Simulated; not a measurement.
# Ga_Al in AlN (P6_3mc), charge −1, part 2 of 2

One charge state (−1) of a substitutional impurity in AlN (P6_3mc), run in a cell of 72 host atoms with 1 Al taken out and 1 Ga put in.

Plane-wave PAW DFT, r2SCAN; relaxation and single points of a defect supercell at fixed charge in a uniform background.

So far: The structure; Relaxation, r2SCAN.

## (2) Relaxation, r2SCAN (continued)

Level of this step: plane-wave PAW DFT, r2SCAN; relaxation of all atoms of a defect supercell at fixed charge in a uniform background; PAW set soft_1.

Relaxation path:

| step | energy less that of the first step (eV) | largest force component (eV/Å) |
| --- | --- | --- |
| 1 | 0.0000 | 2.4213 |
| 2 | -1.5561 | 1.3193 |
| 3 | -2.3648 | 0.4659 |
| 4 | -2.4437 | 0.2063 |
| 5 | -2.4592 | 0.0545 |
| 6 | -2.4606 | 0.0084 |

The atoms that moved most (Å, from the sites as typed, ahead of the random displacement, the mean shift of all atoms taken out):

| atom | dx | dy | dz | length |
| --- | --- | --- | --- | --- |
| Al29 | -0.123 | -0.070 | 0.037 | 0.147 |
| Al21 | 0.001 | 0.140 | 0.037 | 0.145 |
| Al5 | 0.121 | -0.071 | 0.036 | 0.145 |
| N32 | -0.001 | 0.073 | -0.069 | 0.100 |
| N48 | 0.065 | -0.037 | -0.066 | 0.100 |
| N24 | -0.060 | -0.038 | -0.070 | 0.100 |
| N43 | 0.013 | 0.037 | -0.047 | 0.061 |
| N35 | 0.035 | -0.003 | -0.048 | 0.060 |

The largest force component ends at 0.0084 eV/Å, within the tolerance of 0.02 eV/Å. The energy fell by 2.46 eV, counted from the randomly displaced start.

Neighbours of Ga34 at the end:

| atom | distance (Å) |
| --- | --- |
| N35 | 1.936 |
| N11 | 1.939 |
| N43 | 1.939 |
| N40 | 1.947 |
| Al45 | 3.061 |
| Al37 | 3.061 |
| Al9 | 3.077 |
| Al13 | 3.077 |
| Al41 | 3.097 |
| Al33 | 3.098 |
| Al26 | 3.100 |
| N36 | 3.101 |
| Al42 | 3.101 |
| Al66 | 3.107 |
| Al58 | 3.107 |
| Al10 | 3.115 |

## (3) Single point on the relaxed structure

The relaxed structure is kept and the sampling changed to a 2×2×2 shifted mesh. This run also reports how far each state near the gap is spread, and the spin density at the nuclei.

The sampling is now a 2×2×2 shifted mesh.

Contents of qm1_M1.point/input.yaml:

```yaml
crystal:
  checkpoint: "../qm1_M1.relax.run"
  host: checkpoint
total_charge: -1
basis:
  ecutwfc: 500
  xc_grid: 2
hamiltonian:
  xc: r2scan
  pseudopotentials: { kind: paw, paw: { folder: soft_1 } }
kpoints:
  mp_grid: { grid: [2, 2, 2], shift: [0.5, 0.5, 0.5] }
magnetization:
  spin_polarized: true
  initial_magnetization: 1
  spin_locking: { lock_magnetization: hard }
scf:
  occupations: { method: fermi_dirac, width: 0.01 }
  max_iter: 100
output:
  forces: true
  eigenvalues: true
  charged_corrections:
    epsilon: [4.49, 4.49, 4.72]
    static_epsilon: [8.15, 8.15, 9.65]
    defect_position: [0.444444, 0.555556, 0.499602]
  eigenstates: { localisation: true }
  populations: true
  efg: {}
  band_densities: [{ bands: [v1, v1] }, { bands: [c1, c1] }]
  write_density: true
  write_potential: true
  volumetric_format: npy
checkpoint:
  read: "../qm1_M1.relax.run"
  write: "../qm1_M1.point.run"
  compress: false
  write_wavefunctions: false
  write_every: 100000
```

Run with:

```console
> dft run input.yaml --threads 4 --pin off --max-ram 7536MiB --backend cpu --events-out ev --progress --plain --runs-dir out
```

Numbers of over 12 decimals in the logs are rounded to 6 here.

Log:

```text
[...]
crystal.checkpoint: the structure is that of <dir>, a `relax` run, at its step 6: its result, under r2scan at a charge of -1 e; 72 atoms read, 0 with a starting moment; crystal.structure_sha256 for this input is
[...]
Crystal: 72 atoms, lattice volume = 748.907 Å³
Basis set: ecut = 500 eV, 18913 PW (Γ), exchange–correlation on 144×144×150 points (8 copies of the dense FFT grid, shifted against one another)
Bands: 222, of which v1, the nominal top of the filled ones, is band 150 counted from 1 (149 counted from 0)
Symmetry: 1 space group operations
[...]
k-points: 4 of 8 (time reversal used)
[...]
Stability of the state it starts from, as read at its close in the collinear treatment: not read, because the mixer in use, unlike msr1, does not test its closes by its own steps (another_mixer); its run was given moments
Starting moments: Σ|m| = 1 μB on 72 of 72 sites; this step starts from the density that it was given
[...]
SCF iter  10: F=-36660.838009 eV  HF=-36660.838009 eV  |F-HF|=2.18e-11  |Δ(HF+E_count)|=   3.82e-9  Δρ=3.79e-7 (↑3.79e-7 ↓3.66e-7)  dr2=2.68e-9  dr2_τ=3.35e-11  dr2_m=1.04e-10  M=1.000 μB ∫|m|=1.088 μB  ethr=6.40e-12  ⟨swp⟩=6.1  Hψ=6700  notcnv=0
SCF 1 converged in 10 iterations: F = -36660.838009 eV  dr2 = 2.68e-9
[...]
this state was not tested for a lower state beside it, because the mixer in use, unlike msr1, does not test its closes by its own steps (another_mixer; see scf.mixing.algorithm and scf.lower_state_search)
SCF converged after 10 iterations
Magnetization: 1.0000 μB (150.0000 up, 149.0000 down)
Absolute magnetization: 1.0916 μB (∫|ρ↑−ρ↓|, with the PAW one-centre terms)
[...]
Per-site moments (μB) at R_I (Å): [(8.467462385040776e-5, 0.777091), (8.430669947579575e-5, 0.778674), (-0.000271824, 0.778674), [... 69 left out ...]
Free energy (F): -36660.838009 eV
[...]
Internal energy: -36660.838009 eV  (E = F + TS)
E sigma→0 (E₀):  -36660.838009 eV
Fermi energy:    12.053120 (↑ 12.084847, ↓ 9.656383) eV
[...]
--- Forces (eV/Å), atoms counted from 1 ---
  atom   1  Al     0.02676056    -0.01263111    -0.02521926
  atom   2  Al    -0.04181291    -0.00017786    -0.02749107
  [... 6 atoms left out ...]
  atom   9  Al     0.01445575    -0.02022442    -0.01728337
  [... 1 atom left out ...]
  atom  11  N      0.03672155     0.01417142     0.00367830
  [... 1 atom left out ...]
  atom  13  Al     0.02689239    -0.00701173    -0.01828677
  [... 19 atoms left out ...]
  atom  33  Al     0.02775086    -0.00490765    -0.02086382
  atom  34  Ga    -0.01529585     0.01186464    -0.00058324
  atom  35  N      0.04393394    -0.02792002     0.03313940
  [... 1 atom left out ...]
  atom  37  Al     0.02209336     0.00348569    -0.01491319
  [... 2 atoms left out ...]
  atom  40  N     -0.03737186     0.01805579     0.03045739
  [... 2 atoms left out ...]
  atom  43  N      0.01190066    -0.01332272     0.00872493
  [... 1 atom left out ...]
  atom  45  Al     0.02717155    -0.02122124    -0.01744594
  [... 27 atoms left out ...]
  max |Σ_I F_I| component: 2.33e-2 eV/Å
--- PAW observables at the nuclei: V_zz in 10²¹ V/m², potentials from the cell's mean, atoms counted from 1 ---
  [... 16 lines on atoms farther from the defect left out ...]
  atom   9  Al V_zz =    +0.349010   η = 0.8746   by run symmetry: allowed
            electrostatic potential = -1230.869941 V   contact ρ = 10108.267755 e/Å³   contact ρ_s (e/Å³): all electrons +0.010252, valence +0.010063
  [... 2 lines on atoms farther from the defect left out ...]
  atom  11  N  V_zz =    +1.869725   η = 0.0793   by run symmetry: allowed
[...]
atom  13  Al V_zz =    +0.696387   η = 0.6776   by run symmetry: allowed
[...]
atom  33  Al V_zz =    +0.255622   η = 0.0280   by run symmetry: allowed
[...]
atom  34  Ga V_zz =    +0.715593   η = 0.6984   by run symmetry: allowed
[...]
atom  35  N  V_zz =    +2.142816   η = 0.2761   by run symmetry: allowed
[...]
atom  37  Al V_zz =    +0.904606   η = 0.5383   by run symmetry: allowed
[...]
atom  40  N  V_zz =    +2.221057   η = 0.3193   by run symmetry: allowed
[...]
atom  43  N  V_zz =    +2.150147   η = 0.2597   by run symmetry: allowed
[...]
atom  45  Al V_zz =    +0.897279   η = 0.6080   by run symmetry: allowed
[...]
F Makov-Payne    = n/a  (the rows are of the electrons' constant alone; dft place-levels tells what screens the charge)
[...]
--- Band table (eV; the first three rows and the last of 8) ---
[...]
[... further k-points left out ...]
--- Löwdin populations: 72 sites ---
  site symbol       q [e]    m [muB]
     0     Al      1.8707     0.0009
     1     Al      1.8776     0.0027
  [... 6 atoms left out ...]
     8     Al      1.8687     0.0019
  [... 1 atom left out ...]
    10      N      6.0142     0.0009
  [... 1 atom left out ...]
    12     Al      1.8769     0.0015
  [... 19 atoms left out ...]
    32     Al      1.8695     0.0020
    33     Ga     12.1752     0.0011
    34      N      6.0208     0.0072
  [... 1 atom left out ...]
    36     Al      1.8711     0.0120
  [... 2 atoms left out ...]
    39      N      6.0220     0.0036
  [... 2 atoms left out ...]
    42      N      6.0210     0.0071
  [... 1 atom left out ...]
    44     Al      1.8707     0.0116
  [... 27 atoms left out ...]
  spilling = 0.008349 (of n_electrons = 299.000000)
--- Band densities, each state counted as filled ---
  window                                       electrons  max residual (eV)  cut levels
  bands: [v1, v1]                    1.000000 + 1.000000             1.2e-4           0
  bands: [c1, c1]                    1.000000 + 1.000000             3.8e-4           0
```

Wall time 3.8 min (4 threads of Arm Neoverse V1, shared host); peak memory 4.7 GiB.

Under r2SCAN at a 2×2×2 shifted mesh the largest force component on this structure is 0.07 eV/Å.

States next to the filling edge at the first k-point, on the run's own zero (eigenstates.tsv). The participation number counts the atoms that a state is spread over, of 72; bands count from 0.

| spin | band | energy (eV) | occupation | participation | largest share on | share |
| --- | --- | --- | --- | --- | --- | --- |
| down | 143 | 6.476 | 1.00 | 34.2 | N32 | 0.07 |
| down | 144 | 6.528 | 1.00 | 32.2 | N48 | 0.07 |
| down | 145 | 6.649 | 1.00 | 39.6 | N56 | 0.04 |
| down | 146 | 6.678 | 1.00 | 38.0 | N16 | 0.05 |
| down | 147 | 6.730 | 1.00 | 26.1 | N8 | 0.10 |
| down | 148 | 6.809 | 1.00 | 43.0 | N8 | 0.04 |
| down | 149 | 12.882 | 0.00 | 58.8 | Ga34 | 0.05 |
| down | 150 | 12.928 | 0.00 | 67.1 | Al62 | 0.02 |
| down | 151 | 13.033 | 0.00 | 64.6 | Ga34 | 0.02 |
| down | 152 | 13.210 | 0.00 | 67.7 | Al65 | 0.02 |
| down | 153 | 13.257 | 0.00 | 66.0 | Ga34 | 0.03 |
| up | 144 | 6.512 | 1.00 | 32.9 | N48 | 0.06 |
| up | 145 | 6.635 | 1.00 | 39.3 | N56 | 0.05 |
| up | 146 | 6.666 | 1.00 | 38.2 | N16 | 0.05 |
| up | 147 | 6.712 | 1.00 | 27.3 | N8 | 0.10 |
| up | 148 | 6.795 | 1.00 | 43.0 | N8 | 0.04 |
| up | 149 | 11.646 | 1.00 | 11.8 | Al29 | 0.14 |
| up | 150 | 12.885 | 0.00 | 61.3 | Ga34 | 0.04 |
| up | 151 | 12.944 | 0.00 | 63.4 | Al62 | 0.02 |
| up | 152 | 13.073 | 0.00 | 64.0 | Ga34 | 0.03 |
| up | 153 | 13.217 | 0.00 | 64.8 | Al65 | 0.03 |
| up | 154 | 13.254 | 0.00 | 65.7 | Ga34 | 0.03 |

Under r2SCAN at the first k-point of a 2×2×2 shifted mesh, the highest filled state is spin up, spread over 12 of 72 atoms, and the lowest empty one, 1.24 eV above it, is spin down, spread over 59 of 72 atoms.

Valence electrons by atom (Löwdin), nearest atoms first, with the excess over far atoms of the same element, which can also hold differences between inequivalent host sites (the log counts sites from 0):

| atom | distance from the centre (Å) | electrons | excess |
| --- | --- | --- | --- |
| Ga34 | 0.01 | 12.175 | - |
| N35 | 1.93 | 6.021 | -0.053 |
| N11 | 1.94 | 6.014 | -0.060 |
| N43 | 1.94 | 6.021 | -0.053 |
| N40 | 1.96 | 6.022 | -0.052 |
| Al9 | 3.07 | 1.869 | -0.022 |
| Al37 | 3.07 | 1.871 | -0.020 |
| Al45 | 3.07 | 1.871 | -0.020 |

The largest moments in the atoms' spheres: N48 0.04, N32 0.04, N24 0.04, N31 0.03, N7 0.03, N23 0.03 μB.

Isotropic hyperfine couplings from the contact spin densities (Fermi contact term with core polarisation, no dipolar part), the largest:

| atom | isotope | distance from the centre (Å) | contact spin density (e/Å³) | A (MHz) |
| --- | --- | --- | --- | --- |
| Al29 | 27Al | 5.35 | 0.301 | 51.9 |
| Al5 | 27Al | 4.45 | 0.288 | 49.7 |
| Al21 | 27Al | 4.45 | 0.281 | 48.5 |
| Al54 | 27Al | 7.32 | 0.236 | 40.7 |
| Al14 | 27Al | 5.87 | 0.233 | 40.2 |
| Al6 | 27Al | 5.87 | 0.229 | 39.6 |
| N32 | 14N | 3.55 | 0.789 | 37.8 |
| N48 | 14N | 3.55 | 0.789 | 37.8 |
| N24 | 14N | 5.61 | 0.775 | 37.1 |
| N31 | 14N | 6.50 | 0.520 | 24.9 |

Spin density in the ac plane at fractional y = 0.556, through the centre, with atoms of Al and N and Ga within 0.45 Å of it.

Ten even steps from '0' (-0.14 × 1e-3 e/Å³) to '9' (6.47 × 1e-3 e/Å³), each cell a mean:
```
01000100000000000000000000
00000000000000000000000000
00000000000000000000000000
00000000000000000000000000
00000000000000000000000000
00000000000000000000000000
00110000001121000002110000
00000000002662000014520000
00000000001320000002310000
00000000000000000000000000
00000000000000000000000000
00000000000000000000000000
00000000000000000000000000
00000000000000000000000000
00000000000000011100000000
00000000000000122110000000
00000000000000112100000000
00000000000000001000000000
00000000000120000001200000
02893000000010000001100000
01562000000000000000000000
00000000000000000000000000
10000100000000000000000000
11001100000000000000000000
```
Columns run along a (9.3 Å), rows up along c (10.0 Å). Atoms in or near the plane, at fractional coordinates: Al at (0.11, 0.50), N at (0.11, 0.19), Al at (0.11, 0.00), N at (0.11, 0.69), Ga at (0.44, 0.50), N at (0.44, 0.19), Al at (0.44, 0.00), N at (0.44, 0.70), Al at (0.78, 0.50), N at (0.78, 0.19), Al at (0.78, 0.00), N at (0.78, 0.69).

Electrostatic potential energy in the ac plane at fractional y = 0.556, through the centre, with atoms of Al and N and Ga within 0.45 Å of it. With pseudopotentials it is smooth inside the atoms' cores, unlike the true potential.

Ten even steps from '0' (-35 eV) to '9' (14 eV), each cell a mean:
```
76886688866886788867976888
86556899886556899876567899
98888999988788999988788999
99999988899999988899999888
89999887889999877889998877
88667876787568866787678766
85103877783005877772027777
84002888883005888861016888
97446999997458999985358999
87667899987777899987678999
76676789878997789866766898
66997689879999788768986788
76886689879998788867976888
87556899887777899876567899
98888999998888999988888999
99999988899999988999999888
89999877889999877889998877
88668876788678866787678766
85103877783015876772027777
84002888882004888861016888
97436999986347999985358999
88667899987678899987678999
76675789875666789866766898
66997689867996788768986788
```
Columns run along a (9.3 Å; values clipped at the 3rd and 97th percentile), rows up along c (10.0 Å). Atoms in or near the plane, at fractional coordinates: Al at (0.11, 0.50), N at (0.11, 0.19), Al at (0.11, 0.00), N at (0.11, 0.69), Ga at (0.44, 0.50), N at (0.44, 0.19), Al at (0.44, 0.00), N at (0.44, 0.70), Al at (0.78, 0.50), N at (0.78, 0.19), Al at (0.78, 0.00), N at (0.78, 0.69).

Valence density in the ac plane at fractional y = 0.556, through the centre, with atoms of Al and N and Ga within 0.45 Å of it. It is the smooth field of the valence electrons, not physical close to the nuclei.

Ten steps, logarithmic in the rise over the least value, from '_' (0 e/Å³) to '@' (32 e/Å³), each cell a mean:
```
..________..........________..........______........
..________..........________..........______........
____________......____________......__________......
____________________________________________________
____......__________......____________......________
..::----::..______..::----::..____....::--::....____
..--==++==::..__..::==++++--::____..--==++==::..____
..--++++==::..__..::==++++--..____..--==++==--..____
..::--==--..______..::----::..______::--==--::______
__..::::..__________..::::..________....::....______
__________________..--++++::..______________________
..__________......::**@@@@==........__________......
..________........::++%%##--..........______........
..________............::::............______........
____________......____________......__________......
____________________________________________________
____....______________....______________..__________
..::----::..______..::--::::..____....::--::....____
..--==++==::..__..::==++==--..____..::==++==--..____
..--++++==::..__..::==++++--..____..--==++==--..____
..::====--..______..--====::..______::--==--::______
__..::::..__________..::::..________..::::::..______
____________________________________________________
____________......__________........__________......
```
Columns run along a (9.3 Å), rows up along c (10.0 Å). Atoms in or near the plane, at fractional coordinates: Al at (0.11, 0.50), N at (0.11, 0.19), Al at (0.11, 0.00), N at (0.11, 0.69), Ga at (0.44, 0.50), N at (0.44, 0.19), Al at (0.44, 0.00), N at (0.44, 0.70), Al at (0.78, 0.50), N at (0.78, 0.19), Al at (0.78, 0.00), N at (0.78, 0.69).

From the caveats of place-levels on the r2SCAN run of this state at a 2×2×2 shifted mesh, each cut to its opening words:

- charge −1 (1 μB): its alignment with the host at atomic sites is doubtful: the mean over the far sites moves by -0.0667 eV from their farther parts to their nearer, more than [...]
- charge −1 (1 μB): the far atoms show a dipole or second moment of the defect's charge, for which the correction takes or leaves out 0.155 eV: further moments aren't read, and [...]
- charge −1 (1 μB): its displacements don't fall off away from the defect: farther atoms stand 0.034 Å off the host's places
- charge −1 (1 μB): flagged: stability check not made

## (4) Results

* charge: −1
* total moment: 1.00 μB, locked in the input
* energy gained in the first finished relaxation of this state as set up: 2.46 eV, from the randomly displaced start
* largest displacement from the ideal sites: 0.15 Å
* neighbours of Ga34: N 1.94, N 1.94, N 1.94, N 1.95, Al 3.06, Al 3.06, Al 3.08, Al 3.08, Al 3.10, Al 3.10, Al 3.10, N 3.10, Al 3.10, Al 3.11 Å
* move of Ga34 off its site: 0.01 Å
* highest filled state at the first k-point: spin up, spread over 12 of 72 atoms
* lowest empty state at the first k-point: 1.24 eV above it, spin down, spread over 59 of 72 atoms

What this shows: At charge −1 the cell relaxes by 2.46 eV from its start (a figure that depends in part on that start) in its first finished relaxation; after the last one (r2SCAN) atoms stand up to 0.15 Å from the ideal sites; at the first k-point the highest filled state is spread over 12 of 72 atoms and the lowest empty one lies 1.24 eV above it. place-levels (r2SCAN) holds charge −1 at 1 μB, and puts (0/−1) at 5.72 eV above the valence top, with a gap of 4.88 eV. The energy fell by 2.461 eV from the randomly displaced start; against the sites as typed, Al29 ends farthest off, by 0.15 Å, once the mean shift is taken out. Against a neutral run at the same places, place-levels reads the difference in charge as narrow (0.95 Å where it is widest against the cell, wide from 1.40 Å); the carrier so read can be that of either run. Under r2SCAN the spin or a carrier reads as spread out; as far as it is, those hyperfine couplings shrink as the cell grows and aren't those of a centre alone. Limits: r2SCAN makes the gap too small and tends to spread out bound carriers.

[Logs are printed without paths, hosts, clocks, repeated set-up lines and the standing remarks that a program may print on its own settings, such as how far it seeks lower states.]

[Hosts, paths, dates, database ids (printed as entryN), source tags and the programs' standing remarks are cut or masked in the printed files.]

[A defect's name tells the site on which it was built; relaxed atoms can leave that site.]

[For some hosts the program warned that the k-mesh of the response run may be too coarse for force constants and the static dielectric constant; such warnings are not shown here.]
